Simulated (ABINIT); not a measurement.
# CsBH4 (F-43m): G0W0 with ABINIT, start to end, part 3 of 3

How does a plane-wave GW calculation on CsBH4 (F-43m) run from the first input to the gap?

ABINIT 10.8.3; LDA and many-body steps on it, plane waves. Known limits of the many-body steps: not at the basis limit; no spin-orbit coupling; coarse k mesh.

So far. Step 4 (Empty states on the mesh, 2×2×2 mesh, 52 bands): On this mesh the gap is 5.297 eV. Step 5 (Screening, 2×2×2 mesh, 48 bands, screening to 87.1 eV): Local fields lower ε∞ by 14 %. On a Γ-centred mesh this coarse the value itself is usually too large, while a short band sum pulls it down.

**6. Self-energy, 2×2×2 mesh, 48 bands, screening to 87.1 eV**

The self-energy is evaluated for the states that the input lists, and the levels follow from it, in one-shot runs by the linearised quasiparticle equation.

This step: G0W0 on LDA, plane waves, norm-conserving pseudopotentials.

Contents of run.abi:

```
acell 3*1.0 Angstrom
rprim 
  0.000000000000 3.665985860000 3.665985860000
  3.665985860000 0.000000000000 3.665985860000
  3.665985860000 3.665985860000 0.000000000000
ntypat 3
znucl 55 5 1
natom 6
typat 1 2 3 3 3 3
xred 
  0.000000000000 0.000000000000 0.000000000000
  0.500000000000 0.500000000000 0.500000000000
  0.596621622500 0.596621622500 0.596621622500
  0.210135132500 0.596621622500 0.596621622500
  0.596621622500 0.596621622500 0.210135132500
  0.596621622500 0.210135132500 0.596621622500
pp_dirpath "pseudos"
pseudos "Cs.upf, B.upf, H.upf"
ecut 34
ngkpt 2 2 2
nshiftk 1
shiftk 0 0 0
kptopt 1
chksymbreak 0
istwfk *1
occopt 1
irdwfk 1
optdriver 4
nband 48
gwcalctyp 0
ecutsigx 34
symsigma 1
nkptgw 2
kptgw 
  0.5000000000 0.5000000000 0.0000000000
  0.0000000000 0.0000000000 0.0000000000
bdgw 
  7 10
  6 12
ecuteps 3.2
irdscr 1
ppmodel 1
indata_prefix "in"
outdata_prefix "out"
tmpdata_prefix "tmp"
```

Run with:

```console
OMP_NUM_THREADS=1 mpirun -n 4 abinit run.abi > log
```

Numbers of over 12 decimals in the logs are rounded to 6 here.

The log of the run:

```text
.Version 10.8.3 of ABINIT. v10.8.2 released Aug 2026.

 Symmetries : space group F-4 3 m (#216); Bravais cF (face-center cubic)
[... echo of the input left out ...]
== DATASET  1 ==================================================================
-   mpi_nproc: 4, omp_nthreads: 1 (-1 if OMP is not activated)

--- !DatasetInfo
iteration_state: {dtset: 1, }
dimensions: {natom: 6, nkpt: 3, mband: 48, nsppol: 1, nspinor: 1, nspden: 1, mpw: 6346, }
cutoff_energies: {ecut:  34.0, pawecutdg:  -1.0, }
electrons: {nelect:   1.60000000E+01, charge:   0.00000000E+00, occopt:   1.00000000E+00, tsmear:   1.00000000E-02, }

 SIGMA: Calculation of the GW corrections

 Based on a program developped by R.W. Godby, V. Olevano, G. Onida, and L. Reining.
 Incorporated in ABINIT by V. Olevano, G.-M. Rignanese, and M. Torrent.
.Using double precision arithmetic ; gwpc =  8

[... cell and pseudopotentials left out ...]
--------------------------------------------------------------------------------

 ==== K-mesh for the wavefunctions ====
 Number of points in the irreducible wedge :     3
[... list of points left out ...]
 Together with 24 symmetry operations and time-reversal symmetry
 yields     8 points in the full Brillouin Zone.

 ==== Q-mesh for screening function ====
 Number of points in the irreducible wedge :     3
[... list of points left out ...]
 Together with 24 symmetry operations and time-reversal symmetry
 yields     8 points in the full Brillouin Zone.

 vcoul_init : cutoff-mode = AUXILIARY_FUNCTION
 q-points for optical limit:   1
     1)      0.000010    0.000020    0.000030
 setmesh: FFT mesh size selected  =    54x   54x   54
          total number of points  =       157464

 Number of electrons calculated from density =   16.0000; Expected =   16.0000
 average of density, n =  0.024061
 r_s =    2.1488
 omega_plasma =   14.9629 [eV]

 === KS Band Gaps ===
  >>>> For spin  1
   Minimum direct gap =   5.2971 [eV], located at k-point      :   0.5000  0.5000  0.0000
   Fundamental gap    =   5.2971 [eV], Top of valence bands at :   0.5000  0.5000  0.0000
                                       Bottom of conduction at :   0.5000  0.5000  0.0000
 SIGMA fundamental parameters:
 PLASMON POLE MODEL  1
 number of plane-waves for SigmaX                 6231
 number of plane-waves for SigmaC and W            169
 number of plane-waves for wavefunctions          6231
 number of bands                                    48
 number of independent spin polarizations            1
 number of spinorial components                      1
 number of k-points in IBZ                           3
 number of q-points in IBZ                           3
 number of symmetry operations                      24
 number of k-points in BZ                            8
 number of q-points in BZ                            8
 number of frequencies for dSigma/dE                 9
 frequency step for dSigma/dE [eV]                0.25
 number of omega for Sigma on real axis              0
 max omega for Sigma on real axis  [eV]           0.00
 zcut for avoiding poles [eV]                     0.10

 EPSILON^-1 parameters (SCR file):
 dimension of the eps^-1 matrix on file            169
 dimension of the eps^-1 matrix used               169
 number of plane-waves for wavefunctions          6231
 number of bands                                    48
 number of q-points in IBZ                           3
 number of frequencies                               2
 number of real frequencies                          1
 number of imag frequencies                          1

 matrix elements of self-energy operator (all in [eV])

 Perturbative Calculation

--- !SelfEnergy_ee
iteration_state: {dtset: 1, }
kpoint     : [   0.500,    0.500,    0.000, ]
spin       : 1
KS_gap     :    5.297
QP_gap     :    7.943
Delta_QP_KS:    2.646
data: !SigmaeeData |
     Band     E0 <VxcDFT>   SigX SigC(E0)      Z dSigC/dE  Sig(E)    E-E0       E
        7  -1.916 -12.132 -15.856   2.389   0.814  -0.228 -13.219  -1.087  -3.003
        8  -1.916 -12.132 -15.856   2.389   0.814  -0.228 -13.219  -1.087  -3.003
        9   3.381  -6.841  -2.774  -2.279   0.872  -0.147  -5.282   1.559   4.940
       10   5.981  -7.806  -3.071  -2.551   0.864  -0.157  -5.919   1.887   7.867

--- !SelfEnergy_ee
iteration_state: {dtset: 1, }
kpoint     : [   0.000,    0.000,    0.000, ]
spin       : 1
KS_gap     :    5.702
QP_gap     :    8.424
Delta_QP_KS:    2.722
data: !SigmaeeData |
     Band     E0 <VxcDFT>   SigX SigC(E0)      Z dSigC/dE  Sig(E)    E-E0       E
        6  -1.942 -12.060 -15.855   2.433   0.812  -0.231 -13.166  -1.106  -3.049
        7  -1.942 -12.060 -15.855   2.433   0.812  -0.231 -13.166  -1.106  -3.049
        8  -1.942 -12.060 -15.855   2.433   0.812  -0.231 -13.166  -1.106  -3.049
        9   3.759  -7.386  -3.113  -2.404   0.864  -0.157  -5.771   1.616   5.375
       10   4.778  -7.622  -3.174  -2.364   0.867  -0.153  -5.814   1.808   6.586
       11   4.778  -7.622  -3.174  -2.364   0.867  -0.153  -5.814   1.808   6.586
       12   4.778  -7.622  -3.174  -2.364   0.867  -0.153  -5.814   1.808   6.586

== END DATASET(S) ==============================================================
================================================================================

 -outvars: echo values of variables after computation  --------
           etotal      0.0000000000E+00
            nband          48
             nkpt           3
          spgroup         216
 [... the other variables as echoed above ...]

 Calculation completed.
```

Wall time 4.2 s (4 MPI ranks of Arm Neoverse V1, shared host); peak memory 0.61 GiB.

Numbers from this step:

```
G0W0 gap on the points computed              : 7.943 eV
starting gap on the mesh                     : 5.297 eV
k of the valence top                         : 0.5, 0.5, 0
k of the conduction bottom                   : 0.5, 0.5, 0
Z at the valence top                         : 0.814
Z at the conduction bottom                   : 0.872
least direct G0W0 gap on the computed points : 7.943 eV
```

The gap on the mesh goes from 5.30 eV to 7.94 eV, a correction of +2.65 eV.

Limits: finite bands, cutoff and mesh; no spin-orbit coupling; coarse k mesh. v1 is the top filled band, c1 the lowest empty one. Levels before and after the correction, in eV, zero at the valence-band top of each column:

|  | conduction bottom | valence top |
| --- | --- | --- |
| Kohn-Sham | 5.30 | 0.00 |
| G0W0 | 7.94 | 0.00 |

|  | level | energy (eV) |
| --- | --- | --- |
| Kohn-Sham | (0.5 0.5 0) v2-v1 | 0.000 |
| Kohn-Sham | (0.5 0.5 0) c1 | 5.297 |
| Kohn-Sham | (0.5 0.5 0) c2 | 7.897 |
| G0W0 | (0.5 0.5 0) v2-v1 | 0.000 |
| G0W0 | (0.5 0.5 0) c1 | 7.943 |
| G0W0 | (0.5 0.5 0) c2 | 10.870 |

**7. Where the time went**

Times are wall times on 4 MPI ranks of Arm Neoverse V1, shared host, good to a factor of about two.

| step | time | share | memory (GiB) |
| --- | --- | --- | --- |
| ground state | 23 s | 29 % | 0.4 |
| bands along the symmetry lines | 33 s | 42 % | 0.36 |
| empty states on the mesh | 15 s | 18 % | 0.31 |
| screening | 4.5 s | 6 % | 0.68 |
| self-energy | 4.2 s | 5 % | 0.61 |

**8. What came out**

| Property | Result |
| --- | --- |
| LDA gap | 5.30 eV, direct |
| G0W0 gap on the mesh | 7.94 eV |
| GW settings | 2×2×2 mesh, 48 bands, screening to 87.1 eV, Godby-Needs plasmon pole |
| known limits | not at the basis limit; no spin-orbit coupling; coarse k mesh |

**Reading.** G0W0 moves the gap on the mesh from 5.30 eV to 7.94 eV (+2.65 eV), with Z of 0.81 and 0.87 at the edges. Local fields lower the RPA ε∞ on this mesh from 2.74 to 2.36; a Γ-centred mesh this coarse tends to raise both, most where the direct gap is narrow, while a short band sum lowers them. Only 2 of the mesh's irreducible points were corrected, so a valley elsewhere could overtake. Bands and cutoff are finite, so the gap is not at the basis limit. The miss can reach some tenths of an eV and take either sign; the mesh is an error of its own. In the G0W0 run levels were corrected at 2 k points alone, so a gap called «on the mesh» is the least over those, and an edge elsewhere would be missed. The 2×2×2 mesh is coarse for this cell, which bears on the long-range parts of exchange and screening. The many-body steps are scalar-relativistic: spin-orbit coupling is not in them.

[Paths, hosts, dates, memory and timing lines, banners, echoed tables and standing remarks are left out of the program output.]

[Logs are printed without paths, hosts, clocks, repeated set-up lines and the standing remarks that a program may print on its own settings, such as how far it seeks lower states.]

[Runs of the session that timed out or met a known fault of the program may be left out.]

[Hosts, paths, dates, database ids (printed as entryN), source tags and the programs' standing remarks are cut or masked in the printed files.]

[G0W0 gaps are taken among the corrected bands and points alone; a level outside them can change the order at an edge.]

[Where the unnamed code stands beside ABINIT at settings called matched, ABINIT's density can come from a denser mesh and the files from another edition; pairs whose starting gaps differed by over 0.03 eV were left out, so agreement reads better than it is.]
